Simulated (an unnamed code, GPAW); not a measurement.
## Polarisability and absorbance of two-dimensional AuI (model structure)

Aim: how much light one layer of AuI (model structure) absorbs, and at which energies. The cell was made here by substitution or stacking, whether or not such a phase is known. The cell is first relaxed with the unnamed code.

Main program and level: GPAW 26.7.0; DFT, PBE, plane-wave PAW (GPAW data sets), scalar-relativistic, RPA, optical limit.

Report form: the programs' logs are mostly left out.

## 1. The starting structure

The cell holds 4 atoms: 2 Au and 2 I. Cell: a = 4.449 Å, b = 4.449 Å, c = 30.795 Å, α = 90.0°, β = 90.0°, γ = 90.0°. All Ag replaced by Au in a single layer of AgI. Vacuum lies along c. The height across the vacuum is the one that the program set for its solve, not the one typed.

## 2. Relaxation

Spectra hang on bond lengths, so the cell is first brought to its minimum.

This step: DFT, PBE, plane-wave PAW, default files, scalar-relativistic, relaxation (unnamed code).

input.yaml

```yaml
crystal:
  lattice:
    - [4.44937324, 0.0, 0.0]
    - [0.0, 4.44937324, 0.0]
    - [0.0, 0.0, 19.6]
  atoms:
    - { symbol: Au, position: [0.5, 0.0, 0.5] }
    - { symbol: Au, position: [0.0, 0.5, 0.5] }
    - { symbol: I, position: [0.0, 0.0, 0.41078256] }
    - { symbol: I, position: [0.5, 0.5, 0.58921744] }
  periodic: [true, true, false]
kpoints:
  mp_grid: { grid: [5, 5, 1] }
scf:
  occupations: { method: fermi_dirac, width: 0.05 }
hamiltonian:
  xc: pbe
output:
  forces: true
  stress: true
relax:
  f_tol: 0.02
  max_steps: 50
  cell: {}
```

Started as:

```sh
$ dft run input.yaml --threads 1 --pin off --max-ram 4096MiB --backend cpu --events-out ev --progress --plain --runs-dir out
```

The job ended after 48 s (1 thread of Arm Neoverse V2, shared host; peak memory 0.66 GiB).

With the open boundary the program solves in a cell lengthened to 30.8 Å along the normal; volumes below are of that cell.

The steps of the relaxation:

| step | energy less that of the first step (eV) | largest force component (eV/Å) | volume (Å³) |
| --- | --- | --- | --- |
| 1 | 0.0000 | 0.9135 | 609.64 |
| 2 | -0.1128 | 0.2548 | 612.35 |
| 3 | -0.1493 | 0.0373 | 598.77 |
| 4 | -0.1854 | 0.1793 | 565.28 |
| 5 | -0.1973 | 0.0653 | 550.89 |
| 6 | -0.1983 | 0.0057 | 548.68 |
| 7* | -0.1962 | 0.0053 | 548.68 |

Relaxation steps marked * repeat the geometry before them on a plane-wave basis chosen anew for their cell, so energy and pressure can jump there.

The run keeps the 16 symmetry operations that it works with, so distortions that break them were not tested.

| cell as run | before | after | change |
| --- | --- | --- | --- |
| a (Å) | 4.449 | 4.221 | -5.1 % |
| b (Å) | 4.449 | 4.221 | -5.1 % |

The atoms that moved most (Å, along periodic axes as changes of fractional coordinates times the final cell, across vacuum about the mean position):

| atom | dx | dy | dz | length |
| --- | --- | --- | --- | --- |
| I3 | 0.000 | 0.000 | -0.304 | 0.304 |
| I4 | 0.000 | 0.000 | 0.304 | 0.304 |

The relaxed structure:

```
Au I
1.0
     4.22106    0.00000    0.00000
     0.00000    4.22106    0.00000
     0.00000    0.00000   30.79465
Au I
2 2
Cartesian
  2.1105 0.0000 9.8000
  0.0000 2.1105 9.8000
  0.0000 0.0000 7.7470
  2.1105 2.1105 11.8530
```

The relaxation ends with a largest force component of 0.0053 eV/Å.

## 3. Ground state

First the ground state: is it a metal or has it a gap?

This step: DFT, PBE, plane-wave PAW (GPAW data sets), scalar-relativistic, ground state (GPAW 26.7.0).

The cell differs from the one that the last finished run ended in (c 30.795 → 19.600 Å).

gs.py

```python
from ase import Atoms
from ase.dft.bandgap import bandgap
from gpaw import GPAW, PW, FermiDirac

atoms = Atoms(['Au', 'Au', 'I', 'I'],
              cell=[[4.221062219100, 0.000000000000, 0.000000000000],
                    [0.000000000000, 4.221062219100, 0.000000000000],
                    [0.000000000000, 0.000000000000, 19.600000000000]],
              scaled_positions=[[0.500000000000, 0.000000000000, 0.500000000000],
                                [1.000000000000, 0.500000000000, 0.500000000000],
                                [0.000000000000, 1.000000000000, 0.395254899000],
                                [0.500000000000, 0.500000000000, 0.604745101000]],
              pbc=[True, True, False])
atoms.calc = GPAW(mode=PW(450), xc='PBE', kpts={'size': (5, 5, 1), 'gamma': True},
                  occupations=FermiDirac(0.05), maxiter=150, txt='gs.txt')
print('energy (eV)', atoms.get_potential_energy())
print('Fermi level (eV)', atoms.calc.get_fermi_level())
print('valence electrons', atoms.calc.get_number_of_electrons())
print('gap (eV)', bandgap(atoms.calc, output=None)[0])
print('direct gap (eV)', bandgap(atoms.calc, direct=True, output=None)[0])
atoms.calc.write('gs.gpw')
```

Started as:

```sh
$ OMP_NUM_THREADS=1 python gs.py
```

Read-outs, printed or worked out from the files:

| Property | Result |
| --- | --- |
| energy | -8.895 eV |
| Fermi energy | -1.345 eV |
| gap on the k-mesh | 1.022 eV |
| direct gap on the mesh | 1.022 eV |
| electrons | 36 |

There is a gap, 1.02 eV on this mesh (points off the mesh can give less), so no carriers' term is needed.

## 4. Bands for the response

The response needs many more empty bands than the density does.

This step: DFT, PBE, plane-wave PAW (GPAW data sets), scalar-relativistic, bands at fixed density (GPAW 26.7.0).

nscf.py

```python
from ase.dft.bandgap import bandgap
from gpaw import GPAW, FermiDirac

calc = GPAW('gs.gpw').fixed_density(kpts={'size': (16, 16, 1), 'gamma': True}, nbands=77, convergence={'bands': 71},
                                    occupations=FermiDirac(0.001), txt='nscf.txt')
print('gap (eV)', bandgap(calc, output=None)[0])
print('direct gap (eV)', bandgap(calc, direct=True, output=None)[0])
print('top band over the Fermi level (eV)', min(calc.get_eigenvalues(kpt=k)[70] for k in range(len(calc.get_ibz_k_points()))) - calc.get_fermi_level())
calc.write('full.gpw', mode='all')
```

Started as:

```sh
$ OMP_NUM_THREADS=1 python nscf.py
```

## 5. Dielectric function, RPA

Local fields let the induced charge screen the field inside the cell, which as a rule lowers ε, most along directions where the density is uneven.

This step: DFT, PBE, plane-wave PAW (GPAW data sets), scalar-relativistic, RPA, optical limit (GPAW 26.7.0).

df.py

```python
from gpaw.response.df import DielectricFunction

df = DielectricFunction('full.gpw', frequencies={'type': 'nonlinear', 'domega0': 0.03, 'omega2': 8},
                        ecut=80,
                        eta=0.1,
                        nbands=71,
                        truncation='2D',
                        txt='df.txt')
for direction in ['x', 'z']:
    df.get_polarizability(xc='RPA', direction=direction, filename=f'df_{direction}.csv')
```

Started as:

```sh
$ OMP_NUM_THREADS=1 python df.py
```

Numbers from this step:

```
static polarisability along x : 3.445 Å
strongest absorbance peak     : 5.939 eV
peak absorbance               : 15.79 %
```

The absorbance of the free sheet, E ∥ x has structure finer than the step of the table below, so its rows give means over 0.5 eV, whole bins alone (the curve runs from 0 to 17.3 eV). Peaks (eV: height): 5.12: 12.1, 5.92: 15.7, 6.87: 14.5.

Values under the direct gap are tails of Lorentzian lines. Table of absorbance of the free sheet, E ∥ x by photon energy; means over each step:

| photon energy (eV) | absorbance of the free sheet, E ∥ x (%) |
| --- | --- |
| 0.5 | 0.0311 |
| 1.0 | 0.616 |
| 1.5 | 1.49 |
| 2.0 | 1.97 |
| 2.5 | 1.26 |
| 3.0 | 2.58 |
| 3.5 | 4.48 |
| 4.0 | 6.17 |
| 4.5 | 9.20 |
| 5.0 | 11.1 |
| 5.5 | 10.0 |
| 6.0 | 14.2 |
| 6.5 | 13.3 |
| 7.0 | 13.3 |
| 7.5 | 9.41 |
| 8.0 | 7.51 |
| 8.5 | 6.16 |
| 9.0 | 6.07 |
| 9.5 | 5.62 |
| 10.0 | 5.66 |
| 10.5 | 6.01 |
| 11.0 | 5.96 |
| 11.5 | 5.66 |
| 12.0 | 5.36 |
| 12.5 | 5.06 |
| 13.0 | 5.52 |
| 13.5 | 5.47 |
| 14.0 | 5.37 |
| 14.5 | 4.73 |
| 15.0 | 4.83 |
| 15.5 | 4.94 |
| 16.0 | 4.81 |
| 16.5 | 4.54 |
| 17.0 | 4.68 |

The Im polarisability per area has structure finer than the step of the table below, so its rows give means over 0.5 eV, whole bins alone (the curve runs from 0 to 17.3 eV). Peaks (eV: height): E ∥ x 1.91: 1.85, 4.52: 3.96, 5.12: 4.26, 5.92: 5.00; E ∥ z 13.08: 0.574, 14.87: 0.625.

Values under the direct gap are tails of Lorentzian lines. Table of Im polarisability per area by photon energy; means over each step:

| photon energy (eV) | E ∥ x (Å) | E ∥ z (Å) |
| --- | --- | --- |
| 0.5 | 0.0857 | 6.1e-4 |
| 1.0 | 0.901 | 0.00135 |
| 1.5 | 1.59 | 0.00253 |
| 2.0 | 1.60 | 0.00709 |
| 2.5 | 0.801 | 0.0258 |
| 3.0 | 1.38 | 0.0668 |
| 3.5 | 2.10 | 0.0950 |
| 4.0 | 2.59 | 0.117 |
| 4.5 | 3.55 | 0.106 |
| 5.0 | 3.93 | 0.115 |
| 5.5 | 3.20 | 0.147 |
| 6.0 | 4.37 | 0.104 |
| 6.5 | 3.73 | 0.0982 |
| 7.0 | 3.49 | 0.101 |
| 7.5 | 2.19 | 0.144 |
| 8.0 | 1.60 | 0.176 |
| 8.5 | 1.22 | 0.195 |
| 9.0 | 1.13 | 0.238 |
| 9.5 | 0.986 | 0.276 |
| 10.0 | 0.943 | 0.256 |
| 10.5 | 0.958 | 0.305 |
| 11.0 | 0.906 | 0.342 |
| 11.5 | 0.821 | 0.349 |
| 12.0 | 0.743 | 0.439 |
| 12.5 | 0.670 | 0.524 |
| 13.0 | 0.707 | 0.534 |
| 13.5 | 0.673 | 0.485 |
| 14.0 | 0.638 | 0.509 |
| 14.5 | 0.539 | 0.526 |
| 15.0 | 0.532 | 0.586 |
| 15.5 | 0.527 | 0.534 |
| 16.0 | 0.496 | 0.504 |
| 16.5 | 0.454 | 0.555 |
| 17.0 | 0.454 | 0.572 |

Re polarisability per area against photon energy:

| photon energy (eV) | E ∥ x (Å) | E ∥ z (Å) |
| --- | --- | --- |
| 0.0 | 3.44 | 0.493 |
| 0.5 | 3.60 | 0.495 |
| 1.0 | 4.36 | 0.500 |
| 1.5 | 3.18 | 0.509 |
| 2.0 | 2.43 | 0.526 |
| 2.5 | 2.79 | 0.549 |
| 3.0 | 3.43 | 0.560 |
| 3.5 | 3.44 | 0.547 |
| 4.0 | 3.09 | 0.523 |
| 4.5 | 2.80 | 0.524 |
| 5.0 | 1.89 | 0.508 |
| 5.5 | 1.28 | 0.496 |
| 6.0 | 0.175 | 0.496 |
| 6.5 | -0.223 | 0.509 |
| 7.0 | -1.38 | 0.557 |
| 7.5 | -1.44 | 0.591 |
| 8.0 | -1.27 | 0.571 |
| 8.5 | -1.05 | 0.591 |
| 9.0 | -0.796 | 0.591 |
| 9.5 | -0.672 | 0.565 |
| 10.0 | -0.607 | 0.580 |
| 10.5 | -0.541 | 0.589 |
| 11.0 | -0.576 | 0.585 |
| 11.5 | -0.592 | 0.588 |
| 12.0 | -0.557 | 0.649 |
| 12.5 | -0.468 | 0.545 |
| 13.0 | -0.453 | 0.514 |
| 13.5 | -0.481 | 0.425 |
| 14.0 | -0.489 | 0.429 |
| 14.5 | -0.491 | 0.473 |
| 15.0 | -0.417 | 0.339 |
| 15.5 | -0.446 | 0.304 |
| 16.0 | -0.434 | 0.380 |
| 16.5 | -0.409 | 0.375 |
| 17.0 | -0.396 | 0.357 |

## 6. Outcome

| Item | Value |
| --- | --- |
| static polarisability along x | 3.44 Å |
| strongest absorbance peak | 5.94 eV |
| peak absorbance | 15.8 % |

**Reading.** At this level (PBE, RPA) the AuI sheet has a static in-plane polarisability of 3.44 Å and absorbs 1.5 % of green light at normal incidence. In the base run the highest peak of the absorbance is 15.8 % of normally incident light, at 5.94 eV (E ∥ x, up to 17 eV). On the mesh the gap is 1.02 eV and the least direct gap 1.02 eV. Excitons and phonon-assisted transitions are missing; PBE gaps are as a rule too small, which pulls the onset down and the polarisability up. Spin-orbit coupling is left out although heavy atoms are present. The sum runs over mesh points, so small or evenly spaced maxima can still be ripples of the mesh. The curves end at 17 eV, about where the summed bands run out. GPAW gives the polarisability directly, with the Coulomb interaction cut off across the sheet. In this version of GPAW the matrix elements of the optical limit are incomplete, which can lower ε − 1 by up to a tenth where first-row anions or d states rule, and shift it by more in d metals. Besides steps told in other documents, this task had 1 step that the program refused or didn't finish and 1 step that ran out of time; those not told in a step above aren't shown.

[Machine, clock and banner lines and Python warnings are left out of the logs.]

[Logs are printed without paths, hosts, clocks, repeated set-up lines and the standing remarks that a program may print on its own settings, such as how far it seeks lower states.]

[Hosts, paths, dates, database ids (printed as entryN), source tags and the programs' standing remarks are cut or masked in the printed files.]
